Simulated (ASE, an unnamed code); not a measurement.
**A faulty run on C2/c (COD entry) CaAlF5, displaced supercell (56 atoms)**

Program: the unnamed code. The cell: 8 Ca, 8 Al and 40 F.

input.yaml reads:

```yaml
crystal:
  lattice:
    - [8.712, 0.0, 0.0]
    - [0.0, 12.634, 0.0]
    - [-3.11047, 0.0, 6.65829]
  atoms:
    - { symbol: Ca, position: [0.9968, 0.27247, 0.74443] }
    - { symbol: Ca, position: [0.49892, 0.02156, 0.75356] }
    - { symbol: Ca, position: [0.00468, 0.2301, 0.24973] }
    - { symbol: Ca, position: [0.50189, 0.47878, 0.24895] }
    - { symbol: Al, position: [0.0023, 0.00171, 0.49907] }
    - { symbol: Al, position: [0.99658, 0.99829, 0.00118] }
    - { symbol: Al, position: [0.49332, 0.24832, 0.49465] }
    - { symbol: Al, position: [0.49928, 0.25248, 0.99645] }
    - { symbol: F, position: [0.99141, 0.4731, 0.74677] }
    - { symbol: F, position: [0.50399, 0.21969, 0.75503] }
    - { symbol: F, position: [0.99797, 0.03082, 0.24942] }
    - { symbol: F, position: [0.50493, 0.2792, 0.24627] }
    - { symbol: F, position: [0.00695, 0.35874, 0.47119] }
    - { symbol: F, position: [0.98965, 0.35244, 0.02504] }
    - { symbol: F, position: [0.50011, 0.1073, 0.47618] }
    - { symbol: F, position: [0.4861, 0.10818, 0.02734] }
    - { symbol: F, position: [0.98861, 0.13677, 0.52257] }
    - { symbol: F, position: [0.01639, 0.13826, 0.98109] }
    [... 32 atom lines left out ...]
    - { symbol: F, position: [0.78558, 0.99186, 0.39441] }
    - { symbol: F, position: [0.22198, 0.99271, 0.11515] }
    - { symbol: F, position: [0.72394, 0.75959, 0.62104] }
    - { symbol: F, position: [0.27798, 0.75747, 0.88667] }
    - { symbol: F, position: [0.22169, 0.50797, 0.61267] }
    - { symbol: F, position: [0.77299, 0.51225, 0.87691] }
kpoints:
  mp_grid: { grid: [1, 1, 2] }
hamiltonian:
  xc: pbe
scf:
  occupations: { method: fixed }
  eigensolver: { kind: { support_functions: { accuracy: medium, radius: 3.1 } } }
  max_iter: 150
output:
  forces: true
  eigenvalues: true
```

Run with:

```sh
dft run input.yaml --threads 4 --pin off --max-ram 8192MiB --backend cpu --events-out ev --progress --plain --runs-dir out
```

Output:

```text
Warning: scf.eigensolver.kind.support_functions: disabling space-group detection — the functions' gradient is summed over unrotated k-points, so no spatial operation reduces the k-mesh or symmetrises the density; time reversal is kept, so that k and −k are solved as one point where they differ and the mesh holds both, and exact exchange and, on two spinor components, a DFT+U term hold to it where the run has them: [...]
Warning: basis.ecutwfc = 631 eV, auto-derived: no grid that the accuracy of the support functions lays serves the files at the lower one that their records recommend; a deck with other species or settings can derive another value
settings of this run that can trade accuracy for cost: scf.eigensolver.kind.support_functions [...]
Engine: dft, aarch64-unknown-linux-gnu
Pseudopotentials: kind: paw
Pseudopotential: Ca, paw, valence charge 10, recommended cutoff 420 eV (normal), Ca.paw
Pseudopotential: Al, paw, valence charge 3, recommended cutoff 420 eV (normal), Al.paw
Pseudopotential: F, paw, valence charge 7, recommended cutoff 420 eV (normal), F.paw
[... 5 lines on functional and potentials left out ...]
Error: SCF: the radius of support functions is under 3.47 Å, the least for these sites at the functions' level (scf.eigensolver.kind.support_functions.accuracy). Use scf.eigensolver.kind: auto, or type scf.eigensolver.kind.support_functions.radius at least as long, [...]
```

Wall time 5 s (4 threads of Arm Neoverse V1, shared host); peak memory 0.28 GiB.

Q: Name the fault and the fix.

A radius under the least that the level allows: support_functions.radius = 3.1.

The fix is to use a longer radius.

The run ended with an error.

[Logs are printed without paths, hosts, clocks, repeated set-up lines and the standing remarks that a program may print on its own settings, such as how far it seeks lower states.]

[Hosts, paths, dates, database ids (printed as entryN), source tags and the programs' standing remarks are cut or masked in the printed files.]
